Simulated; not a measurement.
# Charge state 0 of Sc_Mg in MgSc2S4 (Fd-3m), part 2 of 2

One charge state (0) of a antisite in MgSc2S4 (Fd-3m), run in a cell of 56 host atoms with 1 Mg taken out and 1 Sc put in.

Plane-wave PAW DFT, PBEsol; relaxation and single points of a defect supercell.

So far: Set-up; Geometry, PBEsol.

## (3) Single point on the relaxed structure

Level of this step: plane-wave PAW DFT, PBEsol; single point of a neutral defect supercell on the structure relaxed with PBEsol.

Defect states can disperse in a cell of this size, so the energy is taken again at a 2×2×2 shifted mesh, on the relaxed structure. This run also reports how far each state near the gap is spread, and the spin density at the nuclei.

The sampling is now a 2×2×2 shifted mesh.

Input file q0_M1.point/input.yaml:

```yaml
crystal:
  checkpoint: "../q0_M1.relax.run"
  host: checkpoint
basis:
  ecutwfc: 420
  xc_grid: 2
hamiltonian:
  xc: pbesol
kpoints:
  mp_grid: { grid: [2, 2, 2], shift: [0.5, 0.5, 0.5] }
magnetization:
  spin_polarized: true
  initial_magnetization: 1
  spin_locking: { lock_magnetization: hard }
scf:
  occupations: { method: fermi_dirac, width: 0.01 }
  max_iter: 60
output:
  forces: true
  eigenvalues: true
  charged_corrections:
    epsilon: 6.61
    static_epsilon: 15.67
    defect_position: [0.25, 0.75, 0.75]
  eigenstates: { localisation: true }
  populations: true
  efg: {}
  band_densities: [{ bands: [v1, v1] }, { bands: [c1, c1] }]
  write_density: true
  write_potential: true
  volumetric_format: npy
checkpoint:
  read: "../q0_M1.relax.run"
  write: "../q0_M1.point.run"
  compress: false
  write_wavefunctions: false
  write_every: 100000
```

Run with:

```bash
> dft run input.yaml --threads 4 --pin off --max-ram 7536MiB --backend cpu --events-out ev --progress --plain --runs-dir out
```

Numbers of over 12 decimals in the logs are rounded to 6 here.

The program printed:

```text
[...]
crystal.checkpoint: the structure is that of <dir>, a `relax` run, at its step 5: its result, under pbesol at a charge of 0 e; 56 atoms read, 0 with a starting moment; crystal.structure_sha256 for this input is
[...]
Crystal: 56 atoms, lattice volume = 1184.527 Å³
Basis set: ecut = 420 eV, 23031 PW (Γ), exchange–correlation on 144×144×144 points (8 copies of the dense FFT grid, shifted against one another)
Bands: 281, of which v1, the nominal top of the filled ones, is band 225 counted from 1 (224 counted from 0)
Symmetry: 1 space group operations
[...]
k-points: 4 of 8 (time reversal used)
[...]
Stability of the state it starts from, as read at its close in the collinear treatment: not read negative (Ritz values of 1 − χ₀K, real part plus size of imaginary part, from 1.0 to 1.1, by its mixing steps under no symmetry); [...]
Starting moments: Σ|m| = 1 μB on 56 of 56 sites; this step starts from the density that it was given
[...]
iter 1 solved again at ethr=2.54e-6 eV; its pass at ethr=3.10e-3 eV (dr2=1.14e-2 eV) is discarded
[...]
SCF iter   8: F=-77696.675272 eV  HF=-77696.675272 eV  |F-HF|=3.43e-9  |Δ(HF+E_count)|=   2.22e-8  Δρ=3.15e-7 (↑3.15e-7 ↓2.70e-7)  dr2=7.35e-9  dr2_m=3.72e-11  M=1.000 μB ∫|m|=1.070 μB  ethr=6.90e-12  ⟨swp⟩=7.0  Hψ=11166  notcnv=0
SCF 1 converged in 8 iterations: F = -77696.675272 eV  dr2 = 7.35e-9
[...]
SCF converged after 8 iterations
[...]
Magnetization: 1.0000 μB (225.0000 up, 224.0000 down)
Absolute magnetization: 1.0706 μB (∫|ρ↑−ρ↓|, with the PAW one-centre terms)
[...]
Per-site moments (μB) at R_I (Å): [(0.00695024, 0.999401), (0.00650392, 0.997748), (0.00696881, 0.999481), [... 53 left out ...]
Free energy (F): -77696.675272 eV
[...]
Internal energy: -77696.670511 eV  (E = F + TS)
E sigma→0 (E₀):  -77696.672892 eV
Entropy (-TS):   -0.004761 eV (-0.085 meV/atom)
Fermi energy:    7.897249 (↑ 7.900278, ↓ 6.892503) eV
[...]
--- Forces (eV/Å), atoms counted from 1 ---
  atom   1  Mg     0.00223621     0.00351370     0.00172783
  atom   2  Mg     0.00878223     0.00287640     0.00461587
  [... 3 atoms left out ...]
  atom   6  Sc     0.01644556     0.01609813     0.01093952
  [... 19 atoms left out ...]
  atom  26  S     -0.03563176    -0.00893253    -0.00666784
  [... 2 atoms left out ...]
  atom  29  S      0.00299478    -0.02355551    -0.00095697
  [... 6 atoms left out ...]
  atom  36  S     -0.00810116    -0.00048768     0.00130444
  [... 1 atom left out ...]
  atom  38  S     -0.00573103    -0.00788919    -0.03716060
  [... 3 atoms left out ...]
  atom  42  S      0.03070373     0.03178144     0.03584706
  [... 2 atoms left out ...]
  atom  45  S     -0.00496433    -0.00689917    -0.00432020
  [... 4 atoms left out ...]
  atom  50  S     -0.00410225    -0.00495035    -0.00574343
  [... 1 atom left out ...]
  atom  52  S     -0.01462354     0.00731365    -0.00020772
  [... 1 atom left out ...]
  atom  54  S     -0.00957857    -0.03708541    -0.01027468
  [... 2 atoms left out ...]
  max |Σ_I F_I| component: 6.44e-6 eV/Å
--- PAW observables at the nuclei: V_zz in 10²¹ V/m², potentials from the cell's mean, atoms counted from 1 ---
  [... 10 lines on atoms farther from the defect left out ...]
  atom   6  Sc V_zz =    +0.441447   η = 0.1300   by run symmetry: allowed
            electrostatic potential = -2365.525689 V   contact ρ = 48429.159630 e/Å³   contact ρ_s (e/Å³): all electrons +0.230660, valence +0.261220
  [... 38 lines on atoms farther from the defect left out ...]
  atom  26  S  V_zz =    +0.458533   η = 0.1140   by run symmetry: allowed
[...]
atom  29  S  V_zz =    +1.691479   η = 0.0388   by run symmetry: allowed
[...]
atom  36  S  V_zz =    +1.711242   η = 0.0692   by run symmetry: allowed
[...]
atom  38  S  V_zz =    +0.443840   η = 0.1024   by run symmetry: allowed
[...]
atom  42  S  V_zz =    +0.590913   η = 0.0245   by run symmetry: allowed
[...]
atom  45  S  V_zz =    +1.710412   η = 0.0710   by run symmetry: allowed
[...]
atom  50  S  V_zz =    +1.717915   η = 0.0777   by run symmetry: allowed
[...]
atom  52  S  V_zz =    +1.722223   η = 0.1475   by run symmetry: allowed
[...]
atom  54  S  V_zz =    +0.457646   η = 0.1089   by run symmetry: allowed
[...]
--- Band table (eV; the first three rows and the last of 8) ---
[...]
[... further k-points left out ...]
--- Löwdin populations: 56 sites ---
  site symbol       q [e]    m [muB]
     0     Mg      8.5708     0.0159
     1     Mg      8.5698     0.0147
  [... 3 atoms left out ...]
     5     Sc     10.0784     0.0400
  [... 19 atoms left out ...]
    25      S      6.5289    -0.0016
  [... 2 atoms left out ...]
    28      S      6.6967    -0.0005
  [... 6 atoms left out ...]
    35      S      6.6961    -0.0004
  [... 1 atom left out ...]
    37      S      6.5287    -0.0016
  [... 3 atoms left out ...]
    41      S      6.5303    -0.0016
  [... 2 atoms left out ...]
    44      S      6.6959    -0.0004
  [... 4 atoms left out ...]
    49      S      6.6957    -0.0004
  [... 1 atom left out ...]
    51      S      6.6946    -0.0004
  [... 1 atom left out ...]
    53      S      6.5289    -0.0016
  [... 2 atoms left out ...]
  spilling = 0.004860 (of n_electrons = 449.000000)
--- Band densities, each state counted as filled ---
  window                                       electrons  max residual (eV)  cut levels
  bands: [v1, v1]                    1.000000 + 1.000000             2.6e-4           0
  bands: [c1, c1]                    1.000000 + 1.000000             1.9e-4           6
```

The job ended after 3.4 min (4 threads of Arm Neoverse V2, shared host; peak memory 6.2 GiB).

Under PBEsol at a 2×2×2 shifted mesh the largest force component on this structure is 0.04 eV/Å.

From eigenstates.tsv, first k-point; energies on the run's zero. The participation number counts the atoms that a state is spread over, of 56; bands count from 0.

| spin | band | energy (eV) | occupation | participation | largest share on | share |
| --- | --- | --- | --- | --- | --- | --- |
| down | 218 | 5.314 | 1.00 | 20.0 | S47 | 0.10 |
| down | 219 | 5.554 | 1.00 | 31.5 | S29 | 0.07 |
| down | 220 | 5.554 | 1.00 | 31.4 | S31 | 0.06 |
| down | 221 | 5.601 | 1.00 | 30.2 | S41 | 0.06 |
| down | 222 | 5.848 | 1.00 | 34.1 | S31 | 0.06 |
| down | 223 | 5.848 | 1.00 | 34.0 | S31 | 0.06 |
| down | 224 | 7.928 | 0.00 | 37.3 | Sc24 | 0.05 |
| down | 225 | 7.961 | 0.00 | 27.6 | Sc6 | 0.08 |
| down | 226 | 7.961 | 0.00 | 27.6 | Sc6 | 0.08 |
| down | 227 | 8.170 | 0.00 | 30.8 | Sc23 | 0.06 |
| down | 228 | 8.171 | 0.00 | 30.8 | Sc19 | 0.06 |
| up | 219 | 5.549 | 1.00 | 31.5 | S29 | 0.07 |
| up | 220 | 5.549 | 1.00 | 31.4 | S31 | 0.06 |
| up | 221 | 5.596 | 1.00 | 30.2 | S41 | 0.06 |
| up | 222 | 5.844 | 1.00 | 34.1 | S31 | 0.06 |
| up | 223 | 5.844 | 1.00 | 34.0 | S31 | 0.06 |
| up | 224 | 7.867 | 0.97 | 37.1 | Sc14 | 0.05 |
| up | 225 | 7.936 | 0.03 | 27.3 | Sc6 | 0.08 |
| up | 226 | 7.936 | 0.03 | 27.3 | Sc6 | 0.08 |
| up | 227 | 8.133 | 0.00 | 30.9 | Sc23 | 0.06 |
| up | 228 | 8.133 | 0.00 | 30.9 | Sc16 | 0.06 |
| up | 229 | 8.187 | 0.00 | 30.6 | Sc24 | 0.05 |

Under PBEsol at the first k-point of a 2×2×2 shifted mesh, the highest filled state is spin up, spread over 37 of 56 atoms, and the lowest empty one, 0.06 eV above it, is spin down, spread over 37 of 56 atoms.

Valence electrons by atom (Löwdin), nearest atoms first, with the excess over far atoms of the same element, which can also hold differences between inequivalent host sites (the log counts sites from 0):

| atom | distance from the centre (Å) | electrons | excess |
| --- | --- | --- | --- |
| Sc6 | 0.03 | 10.078 | -0.109 |
| S42 | 2.40 | 6.530 | -0.172 |
| S26 | 2.43 | 6.529 | -0.173 |
| S54 | 2.44 | 6.529 | -0.173 |
| S38 | 2.44 | 6.529 | -0.173 |
| S45 | 4.39 | 6.696 | -0.006 |
| S50 | 4.39 | 6.696 | -0.006 |
| S36 | 4.39 | 6.696 | -0.006 |

The atoms' spheres hold 0.54 of the 1 μB, none over 0.04 μB.

Isotropic hyperfine couplings from the contact spin densities (Fermi contact term with core polarisation, no dipolar part), the largest:

```csv
atom,isotope,distance from the centre (Å),contact spin density (e/Å³),A (MHz)
Sc6,45Sc,0.03,0.231,37.2
Mg8,25Mg,7.48,0.332,-13.5
Mg5,25Mg,7.48,0.331,-13.4
Mg7,25Mg,7.48,0.331,-13.4
Mg3,25Mg,4.60,0.325,-13.2
Mg1,25Mg,4.60,0.324,-13.2
Mg4,25Mg,4.60,0.324,-13.2
Mg2,25Mg,4.61,0.304,-12.3
Sc9,45Sc,4.43,0.0229,3.7
Sc12,45Sc,4.43,0.0229,3.7
```

Spin density in the ac plane at fractional y = 0.750, through the centre, with atoms of Sc and Mg within 0.45 Å of it.

Values in units of 1e-2 e/Å³, 13 rows by 16 columns, each cell a mean:
```
0.0 0.0 0.0 0.0 0.0 0.0 0.0 0.0 0.0 0.1 0.1 0.0 0.0 0.1 0.1 0.1
0.0 0.0 0.0 0.1 0.1 0.0 0.0 0.0 0.1 0.1 0.0 0.1 0.1 0.0 0.1 0.1
0.0 0.0 0.1 0.7 0.7 0.2 0.0 0.0 0.0 0.0 0.1 0.3 0.3 0.1 0.0 0.1
0.0 0.0 0.1 0.8 1.1 0.2 0.0 0.0 0.0 0.0 0.1 0.3 0.3 0.2 0.0 0.0
0.0 0.0 0.1 0.1 0.1 0.1 0.0 0.0 0.1 0.1 0.0 0.1 0.1 0.1 0.0 0.1
0.0 0.0 0.0 0.0 0.0 0.0 0.0 0.0 0.1 0.1 0.1 0.0 0.0 0.0 0.1 0.1
0.0 0.0 0.1 0.0 0.0 0.1 0.1 0.0 0.0 0.0 0.0 0.0 0.0 0.0 0.0 0.0
0.1 0.1 0.1 0.0 0.0 0.0 0.1 0.1 0.0 0.0 0.0 0.0 0.0 0.0 0.0 0.0
0.1 0.0 0.1 0.2 0.2 0.1 0.0 0.1 0.0 0.0 0.1 0.1 0.1 0.1 0.0 0.0
0.0 0.0 0.1 0.3 0.3 0.2 0.0 0.0 0.0 0.0 0.1 0.1 0.1 0.1 0.0 0.0
0.0 0.0 0.1 0.2 0.2 0.1 0.0 0.1 0.0 0.0 0.1 0.1 0.1 0.1 0.0 0.0
0.1 0.1 0.0 0.0 0.0 0.0 0.1 0.1 0.0 0.0 0.0 0.0 0.0 0.0 0.0 0.0
0.0 0.1 0.1 0.0 0.0 0.1 0.1 0.0 0.0 0.0 0.0 0.0 0.0 0.0 0.0 0.0
```
Columns run along a (10.6 Å), rows up along c (10.6 Å). Atoms in or near the plane, at fractional coordinates: Sc at (0.25, 0.75), Mg at (0.75, 0.25).

Valence density in the ac plane at fractional y = 0.750, through the centre, with atoms of Sc and Mg within 0.45 Å of it. It is the smooth field of the valence electrons, not physical close to the nuclei.

Ten steps, logarithmic in the rise over the least value, from '_' (0 e/Å³) to '@' (21 e/Å³), each cell a mean:
```
____________________________________________________________
____________________________________......________......____
__________________________________....::....____....::....__
__________....::......____________..........____..........__
__________::==**++--..______________......________......____
________..==**####++::______________________________________
________..--**####++::______________________________________
__________..--====::..____________........______........____
______________..__________________....::....____....::....__
__________________________________........______........____
____________________________________________________..______
____________________________________________________________
____________________________________________________________
______......________......__________________________________
____....::....____....::....________________________________
____..........____..........________________________________
______......________......________________--**++::__________
________________________________________..##@@@@++__________
________________________________________..**%%%%==__________
____........______........________________..::::..__________
____....::....____....::....________________________________
____........______........__________________________________
________..____________..____________________________________
____________________________________________________________
```
Columns run along a (10.6 Å), rows up along c (10.6 Å). Atoms in or near the plane, at fractional coordinates: Sc at (0.25, 0.75), Mg at (0.75, 0.25).

Electrostatic potential energy in the ac plane at fractional y = 0.750, through the centre, with atoms of Sc and Mg within 0.45 Å of it. With pseudopotentials it is smooth inside the atoms' cores, unlike the true potential.

Values in eV, 13 rows by 16 columns, each cell a mean:
```
 11  11  11  11  11  11  11  11  10   9   8  10  10   9   8  10
 11  10   8   5   5   8  10  11  10   6   5   8   9   6   5   9
 11   9   2 -13 -14  -3   8  11  10   8   8   9   9   8   8  10
 11   9  -1 -15 -16  -6   8  11  11   9   8   9  10   9   9  10
 11  10   7   0  -1   6   9  11  10   6   5   8   9   6   6   9
 11  11  10  10  10  10  10  11  10   8   7   9   9   8   7  10
 11  10  10  11  11  10  10  11  11  11  11  11  11  11  11  11
 10   7   6   9   9   7   7   9  11  11  10  10  10  10  11  11
 10   7   6   8   9   6   6   9  11  10   7   0  -2   6  10  11
 11   9   9  10  10   9   9  10  11  10   3 -14 -16  -2   9  11
 10   7   7   9   9   7   7   9  11  10   6  -5  -7   4  10  11
 10   7   5   8   9   6   6   9  11  11  10   9   9  10  10  11
 11  10   9  10  10  10   9  10  11  11  11  11  11  11  11  11
```
Columns run along a (10.6 Å; values clipped at the 3rd and 97th percentile), rows up along c (10.6 Å). Atoms in or near the plane, at fractional coordinates: Sc at (0.25, 0.75), Mg at (0.75, 0.25).

From the caveats of place-levels on the PBEsol run of this state at a 2×2×2 shifted mesh, each cut to its opening words:

- charge 0 (1 μB): a band-filling correction moves a carrier to the host's band edge, which changes its energy by -0.266 eV

## (4) Outcome

* charge: 0
* total moment: 1.00 μB, locked in the input
* energy gained in the first finished relaxation of this state as set up: 0.60 eV, from the randomly displaced start
* largest displacement from the ideal sites: 0.05 Å
* neighbours of Sc6: S 2.43, S 2.43, S 2.43, S 2.43, S 4.37, S 4.37, S 4.37, S 4.40, S 4.40, S 4.40, Sc 4.41, Sc 4.41, Sc 4.41, Sc 4.41 Å
* move of Sc6 off its site: 0.02 Å
* highest filled state at the first k-point: spin up, spread over 37 of 56 atoms
* lowest empty state at the first k-point: 0.06 eV above it, spin down, spread over 37 of 56 atoms

In words: At charge 0 the cell relaxes by 0.60 eV from its start (a figure that depends in part on that start) in its first finished relaxation; after the last one (PBEsol) atoms stand up to 0.05 Å from the ideal sites; at the first k-point the highest filled state is spread over 37 of 56 atoms and the lowest empty one lies 0.06 eV above it. place-levels (PBEsol) holds charge 0 at 1 μB, and puts (+1/0) at 1.47 eV (with band filling) above the valence top, with a gap of 1.46 eV. The energy fell by 0.601 eV from the randomly displaced start; against the sites as typed, Sc10 ends farthest off, by 0.05 Å, once the mean shift is taken out. Under PBEsol at a 2×2×2 shifted mesh, the place-levels run that reads this state adds a band-filling term of -0.27 eV, which it does where it finds carriers beyond a band edge of the host. Under PBEsol the spin or a carrier reads as spread out; as far as it is, those hyperfine couplings shrink as the cell grows and aren't those of a centre alone. Keep in mind: PBEsol makes the gap too small and tends to spread out bound carriers.

[Logs are printed without paths, hosts, clocks, repeated set-up lines and the standing remarks that a program may print on its own settings, such as how far it seeks lower states.]

[Hosts, paths, dates, database ids (printed as entryN), source tags and the programs' standing remarks are cut or masked in the printed files.]

[A defect's name tells the site on which it was built; relaxed atoms can leave that site.]

[For some hosts the program warned that the k-mesh of the response run may be too coarse for force constants and the static dielectric constant; such warnings are not shown here.]
